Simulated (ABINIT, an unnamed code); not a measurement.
# PbI2 (P-3m1): zone-centre phonons

Aim: the zone-centre modes of PbI2 (P-3m1).

Method: DFT LDA, scalar-relativistic, plane waves, PseudoDojo norm-conserving pseudopotentials, in ABINIT 10.8.3.

Most raw output is cut from this account.

In doubt: the program warns that the response may not be converged on this k-mesh (step 9), which bears on the force constants and all frequencies.

## Step 1: Set-up

The structure is trigonal, space group P-3m1 (No. 164). The conventional cell has a = 4.555 Å, b = 4.555 Å, c = 6.977 Å, α = 90.00°, β = 90.00°, γ = 120.00°. Nearest to Pb lie 6 I at 3.21 Å. Nearest to I lie 3 Pb at 3.21 Å. Farther neighbours and most contacts between anions are not listed.

Structure file:

```cif
data_structure
_symmetry_space_group_name_H-M 'P 1'
_symmetry_Int_Tables_number 1
_cell_length_a 4.5550
_cell_length_b 4.5550
_cell_length_c 6.9770
_cell_angle_alpha 90.000
_cell_angle_beta 90.000
_cell_angle_gamma 120.000
_cell_volume 125.36
loop_
_atom_site_label
_atom_site_type_symbol
_atom_site_fract_x
_atom_site_fract_y
_atom_site_fract_z
_atom_site_occupancy
Pb1 Pb 0.00000 0.00000 0.00000 1
I2 I 0.33333 0.66667 0.26500 1
I3 I 0.66667 0.33333 0.73500 1
```

## Step 2: A probe with smearing

A first run with smearing and empty bands tells whether the crystal has a gap, which decides between fixed occupations and smearing later on.

probe.abi reads:

```
# ground state
tolvrs 1.0d-08
prtden 1
prtwf 1

# basis, mesh and filling
ecut 31.0
ngkpt 6 6 4
nshiftk 1
shiftk 0.0 0.0 0.0
istwfk *1
occopt 7
tsmear 0.005
nband 21
nstep 100
diemac 9.0
prtebands 0
prtgsr 0
useylm 1

# cell and atoms
acell 8.607702498 8.607702498 13.18461917
rprim 
    1.0 0.0 0.0
    -0.5 0.8660254038 0.0
    0.0 0.0 1.0
ntypat 2
znucl 82 53
natom 3
typat 1 2 2
xred 
    0.0 0.0 0.0
    1/3 2/3 0.2650000000
    2/3 1/3 0.7350000000
pp_dirpath "./pseudo"
pseudos "Pb.upf, I.upf"
```

The run is started by

```bash
> OMP_NUM_THREADS=1 mpirun -n 8 abinit probe.abi > probe.log
```

Numbers from this step:

```yaml
volume_per_atom: 41.79 Å³
pressure: -1.119 GPa
gap_on_the_k_mesh: 2.041 eV
```

A gap of 2.0 eV opens on this mesh, so the crystal is taken as an insulator; the printed pressure holds the stress of the finite basis too.

## Step 3: Relaxing the cell and atoms

The harmonic expansion needs vanishing forces, and a free crystal bears no stress, so cell and atoms are brought to rest. Stress is more sensitive to the basis than forces are: the last 3 Ha under the cutoff are smoothed with ecutsm, and the cutoff is raised above that of the later runs.

relax.abi reads:

```
# relaxation
ionmov 2
optcell 2
dilatmx 1.08
ntime 40
tolmxf 1.0d-05
tolvrs 1.0d-14
prtwf 0
prtden 0
chksymtnons 0

# basis, mesh and filling
ecut 39.0
ecutsm 3.0
ngkpt 6 6 4
nshiftk 1
shiftk 0.0 0.0 0.0
istwfk *1
occopt 1
nband 14
nstep 100
diemac 9.0
prtebands 0
prtgsr 0
useylm 1

# cell and atoms
acell 8.607702498 8.607702498 13.18461917
rprim 
    1.0 0.0 0.0
    -0.5 0.8660254038 0.0
    0.0 0.0 1.0
ntypat 2
znucl 82 53
natom 3
typat 1 2 2
xred 
    0.0 0.0 0.0
    1/3 2/3 0.2650000000
    2/3 1/3 0.7350000000
pp_dirpath "./pseudo"
pseudos "Pb.upf, I.upf"
```

The run is started by

```bash
> OMP_NUM_THREADS=1 mpirun -n 8 abinit relax.abi > relax.log
```

Relaxation path:

| step | energy less that of the first step (eV) | largest force (eV/Å) | volume (Å³) |
| --- | --- | --- | --- |
| 1 | 0.0000 | 0.0654 | 125.36 |
| 2 | -0.0025 | 0.0475 | 124.97 |
| 3 | -0.0136 | 0.1279 | 121.25 |
| 4 | -0.0139 | 0.1190 | 121.33 |
| 5 | -0.0170 | 0.0498 | 121.24 |
| 6 | -0.0200 | 0.0051 | 120.22 |
| 7 | -0.0221 | 0.0281 | 118.52 |
| 8 | -0.0226 | 0.0101 | 117.79 |
| 9 | -0.0227 | 0.0030 | 117.67 |
| 10 | -0.0227 | 0.0063 | 117.65 |
| 11 | -0.0229 | 0.0172 | 117.56 |
| 12 | -0.0230 | 0.0243 | 117.47 |
| 13 | -0.0233 | 0.0227 | 117.37 |
| 14 | -0.0234 | 0.0110 | 117.37 |
| 15 | -0.0234 | 0.0020 | 117.41 |
| 16 | -0.0234 | 0.0000 | 117.43 |

| conventional cell, symmetrised | before | after | change |
| --- | --- | --- | --- |
| a (Å) | 4.555 | 4.471 | -1.8 % |
| b (Å) | 4.555 | 4.471 | -1.8 % |
| c (Å) | 6.977 | 6.784 | -2.8 % |
| volume (Å³/atom) | 41.79 | 39.14 | -6.3 % |

The atoms that moved most (Å, as changes of fractional coordinates times the final cell):

| atom | dx | dy | dz | length |
| --- | --- | --- | --- | --- |
| I2 | 0.000 | 0.000 | 0.066 | 0.066 |
| I3 | 0.000 | 0.000 | -0.066 | 0.066 |

The relaxed structure:

```cif
data_structure
_symmetry_space_group_name_H-M 'P 1'
_symmetry_Int_Tables_number 1
_cell_length_a 4.4707
_cell_length_b 4.4707
_cell_length_c 6.7839
_cell_angle_alpha 90.000
_cell_angle_beta 90.000
_cell_angle_gamma 120.000
_cell_volume 117.43
loop_
_atom_site_label
_atom_site_type_symbol
_atom_site_fract_x
_atom_site_fract_y
_atom_site_fract_z
_atom_site_occupancy
Pb1 Pb 0.00000 0.00000 0.00000 1
I2 I 0.33333 0.66667 0.27466 1
I3 I 0.66667 0.33333 0.72534 1
```

Numbers from this step:

- volume per atom: 39.14 Å³
- pressure: -6.01e-5 GPa

The volume changes by -6.3 % in this run and stands -6.3 % from the first cell.

## Step 4: Self-consistent run for the response

First-order wavefunctions inherit every error of the ground state, hence the very tight tolvrs. The mesh is shifted off Γ, since shifted meshes converge sums over the zone faster.

gs.abi reads:

```
# ground state
tolvrs 1.0d-16
prtden 1
prtwf 1

# basis, mesh and filling
ecut 31.0
ngkpt 6 6 4
nshiftk 1
shiftk 0.0 0.0 0.5
istwfk *1
occopt 1
nband 14
nstep 100
diemac 9.0
prtebands 0
prtgsr 0
useylm 1

# cell and atoms
acell 8.448490444 8.448490444 12.81968042
rprim 
    1.0 0.0 0.0
    -0.5 0.8660254038 0.0
    0.0 0.0 1.0
ntypat 2
znucl 82 53
natom 3
typat 1 2 2
xred 
    0.0 0.0 0.0
    1/3 2/3 0.2746571362
    2/3 1/3 0.7253428638
pp_dirpath "./pseudo"
pseudos "Pb.upf, I.upf"
```

The run is started by

```bash
> OMP_NUM_THREADS=1 mpirun -n 8 abinit gs.abi > gs.log
```

This step gave:

| Property | Result |
| --- | --- |
| pressure | -0.08941 GPa |

The cell stands at -0.089 GPa, close enough for phonons.

## Step 5: The gap at rest

Empty bands on the ground state's density check that the gap assumed so far is there in this cell.

gap.abi reads:

```
# empty bands on the ground state's density
iscf -2
getden_filepath "gso_DEN"
tolwfr 1.0d-12
nbdbuf 2
prtwf 0

# basis, mesh and filling
ecut 31.0
ngkpt 6 6 4
nshiftk 1
shiftk 0.0 0.0 0.0
istwfk *1
occopt 1
nband 18
nstep 100
diemac 9.0
prtebands 0
prtgsr 0
useylm 1

# cell and atoms
acell 8.448490444 8.448490444 12.81968042
rprim 
    1.0 0.0 0.0
    -0.5 0.8660254038 0.0
    0.0 0.0 1.0
ntypat 2
znucl 82 53
natom 3
typat 1 2 2
xred 
    0.0 0.0 0.0
    1/3 2/3 0.2746571362
    2/3 1/3 0.7253428638
pp_dirpath "./pseudo"
pseudos "Pb.upf, I.upf"
```

The run is started by

```bash
> OMP_NUM_THREADS=1 mpirun -n 8 abinit gap.abi > gap.log
```

Numbers from this step:

- gap on the k-mesh: 1.910 eV

In this cell the gap on the mesh is 1.9 eV, direct, so fixed occupations hold.

## Step 6: Linear response at Γ

The derivative of the wavefunctions by k comes first, since the response to a field is built on it; then the field and the displacements that symmetry doesn't supply are solved at q = 0.

It reads the wavefunctions written in step 4.

dfpt_gamma.abi reads:

```
ndtset 2

# common to the responses
getwfk_filepath "gso_WFK"
kptopt 2
nqpt 1
qpt 0.0 0.0 0.0
asr 0
chneut 0

# d/dk
rfelfd1 2
rfdir1 1 1 1
iscf1 -3
tolwfr1 1.0d-20

# displacements, field
rfphon2 1
rfatpol2 1 3
rfdir2 1 1 1
rfelfd2 3
getddk2 1
tolvrs2 1.0d-10
prtwf2 0

# basis, mesh and filling
ecut 31.0
ngkpt 6 6 4
nshiftk 1
shiftk 0.0 0.0 0.5
istwfk *1
occopt 1
nband 14
nstep 100
diemac 9.0
prtebands 0
prtgsr 0
useylm 1

# cell and atoms
acell 8.448490444 8.448490444 12.81968042
rprim 
    1.0 0.0 0.0
    -0.5 0.8660254038 0.0
    0.0 0.0 1.0
ntypat 2
znucl 82 53
natom 3
typat 1 2 2
xred 
    0.0 0.0 0.0
    1/3 2/3 0.2746571362
    2/3 1/3 0.7253428638
pp_dirpath "./pseudo"
pseudos "Pb.upf, I.upf"
```

The run is started by

```bash
> OMP_NUM_THREADS=1 mpirun -n 8 abinit dfpt_gamma.abi > dfpt_gamma.log
```

This step gave:

- miss of the charge sum rule: 0.01590 e
- largest acoustic frequency at the zone centre before the sum rule: 0.18 cm⁻¹
- highest optical zone-centre mode (no LO-TO term): 115.9 cm⁻¹
- lowest optical zone-centre mode: 66.74 cm⁻¹
- mean high-frequency dielectric constant: 7.041
- largest Born charge in size (third of the trace): 3.407 e

Born charge (rows field, columns displacement), before the sum rule (e), principal values of the symmetric part by kind of site:

| atom | atoms with these values | low | middle | high | mean |
| --- | --- | --- | --- | --- | --- |
| Pb1 | 1 | 2.02 | 4.10 | 4.10 | 3.41 |
| I2 | 2 | -2.06 | -2.06 | -1.01 | -1.71 |

In full for I2:

```
-2.06  0.00  0.00
 0.00 -2.06  0.00
 0.00  0.00 -1.01
```

High-frequency dielectric tensor:

```
7.53 0.00 0.00
0.00 7.53 0.00
0.00 0.00 6.06
```

The acoustic modes at Γ come out as far as 0.2 cm⁻¹ from zero, where they should vanish, a small numerical error; the Born charges miss their sum rule by 0.016 e, which is good.

## Step 7: Modes with the sum rule

anaddb reads the merged derivatives, imposes the acoustic sum rule and charge neutrality, and adds the LO-TO term along chosen directions.

anaddb.abi reads:

```
ddb_filepath "gamma_DDB"
output_file "anaddb.abo"
outdata_prefix "anaddb"
asr 1
chneut 1
enunit 2
eivec 1
nph1l 1
qph1l 0.0 0.0 0.0 1.0
dieflag 1
nph2l 3
qph2l 
    1.0 0.0 0.0 0.0
    0.0 0.0 1.0 0.0
    1.0 1.0 1.0 0.0
```

mrgddb.in reads:

```
gamma_DDB
merged
2
dfpt_gammao_DS2_DDB
gso_DDB
```

The run is started by

```bash
> mrgddb < mrgddb.in > mrgddb.log
> OMP_NUM_THREADS=1 anaddb anaddb.abi > anaddb.log
```

Read from the output:

- miss of the charge sum rule: 0.0159 e
- mean static dielectric constant: 16.68
- highest mode moved by the LO-TO term: 126.1 cm⁻¹

No LO-TO term; unit eigenvectors of the mass-weighted matrix, from anaddb's displacements. The modes at Γ (shares of kinetic energy by element, %):

| mode | frequency (cm⁻¹) | Pb % | I % |
| --- | --- | --- | --- |
| 1 | 0.0 | 45 | 55 |
| 2 | 0.0 | 45 | 55 |
| 3 | 0.0 | 45 | 55 |
| 4 | 66.7 | 55 | 45 |
| 5 | 66.7 | 55 | 45 |
| 6 | 81.2 | 0 | 100 |
| 7 | 81.2 | 0 | 100 |
| 8 | 97.3 | 0 | 100 |
| 9 | 115.9 | 55 | 45 |

Displacements in mode 5 (66.7 cm⁻¹), the largest set to 1:
```
Pb1  1.00  0.00  0.00
I2  -0.82  0.00  0.00
I3  -0.82  0.00  0.00
```

Displacements in mode 7 (81.2 cm⁻¹), the largest set to 1:
```
Pb1  0.00  0.00  0.00
I2   1.00  0.00  0.00
I3  -1.00  0.00  0.00
```

Static dielectric tensor (ions relaxed, fixed cell):

```
21.44  0.00  0.00
 0.00 21.44  0.00
 0.00  0.00  7.17
```

The rule moves no optical mode by more than 0.1 cm⁻¹.

## Step 8: Sum rules set otherwise (asr 0)

Without the rule the raw error of the acoustic modes shows.

anaddb.abi: that of step 7 with these lines changed.

```diff
@@ -3,4 +3,4 @@
 outdata_prefix "anaddb"
-asr 1
-chneut 1
+asr 0
+chneut 0
 enunit 2
```

mrgddb.in is that of step 7.

Numbers from this step:

* mean static dielectric constant: 16.69

Zone-centre frequencies as printed; negative means imaginary. Modes:

| mode | frequency (cm⁻¹) |
| --- | --- |
| 1 | 0.16 |
| 2 | 0.18 |
| 3 | 0.18 |
| 4 | 66.74 |
| 5 | 66.74 |
| 6 | 81.17 |
| 7 | 81.17 |
| 8 | 97.35 |
| 9 | 115.9 |

## Step 9: The same in the unnamed code

The same cell goes through another code at the same cutoff. The files are of one family, but the unnamed code's library holds files of its own making for some heavy elements, so those for I and Pb may differ. Its k mesh is centred on Γ.

This step: DFT LDA, scalar-relativistic, plane waves, norm-conserving pseudopotentials of its library (PseudoDojo's, some remade) (unnamed code).

input.yaml reads:

```yaml
crystal:
  lattice:
    - [4.4707486093, 0.0, 0.0]
    - [-2.2353743047, 3.8717818696, 0.0]
    - [0.0, 0.0, 6.7838827304]
  atoms:
    - { symbol: Pb, position: [0.0, 0.0, 0.0] }
    - { symbol: I, position: [0.3333333333, 0.6666666667, 0.2746571362] }
    - { symbol: I, position: [0.6666666667, 0.3333333333, 0.7253428638] }
kpoints:
  mp_grid: { grid: [6, 6, 4] }
hamiltonian:
  xc: lda
  pseudopotentials: { kind: nc, accuracy: standard }
scf:
  occupations: { method: fixed }
output:
  eigenvalues: true
basis:
  ecutwfc: 843.553
phonons:
  method: dfpt
  dielectric: true
  rigid_motions: translations
```

The run is started by

```bash
> dft run input.yaml --threads 8 --pin off --max-ram 16384MiB --backend cpu --events-out ev --progress --plain --runs-dir out
```

Elapsed: 52 s, on 8 threads; peak memory 1.6 GiB; 6.6 min of CPU time.

Read from the output:

```yaml
gap_on_the_k_mesh: 1.905 eV
sum_rule_residual_before_enforcement: 9.22e-5 eV/Å²
miss_of_the_charge_sum_rule: 0.008207 e
estimated_error_of_the_dielectric_tensor: 0.02498
estimated_error_of_the_born_charges: 0.02225 e
highest_optical_zone_centre_mode_no_lo_to_term: 115.6 cm⁻¹
lowest_optical_zone_centre_mode: 66.18 cm⁻¹
mean_high_frequency_dielectric_constant: 7.030
mean_static_dielectric_constant: 16.80
highest_mode_moved_by_the_lo_to_term: 125.9 cm⁻¹
```

Transverse modes. Infrared lines, with heights relative to the strongest:

| position (cm⁻¹) | label | IR intensity ((D/Å)²/amu), degenerate modes summed, relative |
| --- | --- | --- |
| 66 | Eu | 100 |
| 81 | Eg | 0.0 |
| 97 | A1g | 0.0 |
| 116 | A2u | 12 |

The log warns that the force constants on this k mesh are to be taken as unconverged.

## Step 10: The two compared: ABINIT PseudoDojo and the unnamed code, library NC

Worked out from the results:

```
root-mean-square difference : 0.4 cm⁻¹
largest difference          : 0.56 cm⁻¹
```

Frequencies side by side, by row:

| q (reciprocal lattice) | mode | ABINIT PseudoDojo (cm⁻¹) | unnamed code, library NC (cm⁻¹) |
| --- | --- | --- | --- |
| 0 0 0 | 1 | 0 | 0 |
| 0 0 0 | 2 | 0 | 0 |
| 0 0 0 | 3 | 0 | 0 |
| 0 0 0 | 4 | 66.74 | 66.18 |
| 0 0 0 | 5 | 66.74 | 66.18 |
| 0 0 0 | 6 | 81.17 | 80.96 |
| 0 0 0 | 7 | 81.17 | 80.96 |
| 0 0 0 | 8 | 97.35 | 97 |
| 0 0 0 | 9 | 115.9 | 115.6 |

The two runs side by side. Further quantities:

| quantity | ABINIT PseudoDojo | unnamed code, library NC |
| --- | --- | --- |
| mean ε∞ | 7.041 | 7.03 |
| largest Born charge in size (e; the first before, the second after the charge sum rule) | 3.407 | 3.407 |

At the zone centre the largest difference (acoustic modes at Γ apart) is 0.5 % of the highest mode.

## Step 11: Summary of results

```json
{"space group after relaxation": "P-3m1", "volume per atom": "39.1 Å³", "highest optical zone-centre mode (no LO-TO term)": "115.9 cm⁻¹", "lowest optical zone-centre mode": "66.7 cm⁻¹", "highest mode moved by the LO-TO term": "126.1 cm⁻¹", "mean high-frequency dielectric constant": "7.04", "largest Born charge in size (third of the trace)": "3.41 e", "mean static dielectric constant": "16.7", "imaginary optical modes at the zone centre (no q mesh in this session)": "none", "largest difference from the unnamed code, library NC": "0.56 cm⁻¹"}
```

What this shows: At the LDA level the optical modes of PbI2 (P-3m1) at the zone centre (no LO-TO term) run from 67 to 116 cm⁻¹. Along the directions run, the highest mode that the macroscopic field moves lies at 126 cm⁻¹. Lattice motion raises the mean dielectric constant from 7.041 to 16.68. The Born charge of I is -1.708 e against a formal charge of -1: displacements drive charge along the bonds, a mark of mixed ionic and covalent bonding and of large LO-TO splittings. ABINIT PseudoDojo and the unnamed code, library NC agree to 0.56 cm⁻¹ (0.5 % of the highest mode compared) on all solved modes but the acoustic ones at Γ, without the LO-TO term. These are harmonic frequencies at zero temperature: anharmonic shifts and linewidths and thermal expansion are left out. Spin-orbit coupling is left out, which can matter for the heavy elements here. The unnamed code warns that the cutoff lies 11 % under the one recommended for these files; agreement at one cutoff is not convergence. The unnamed code's log warns that force constants on this k mesh are to be taken as unconverged. The relaxed cell is 6 % smaller in volume than the measured one, and all results belong to that cell.

[Host names and launcher messages were left out of these logs when they were recorded.]

[Logs are printed without paths, hosts, clocks, repeated set-up lines and the standing remarks that a program may print on its own settings, such as how far it seeks lower states.]

[Hosts, paths, dates, database ids (printed as entryN), source tags and the programs' standing remarks are cut or masked in the printed files.]
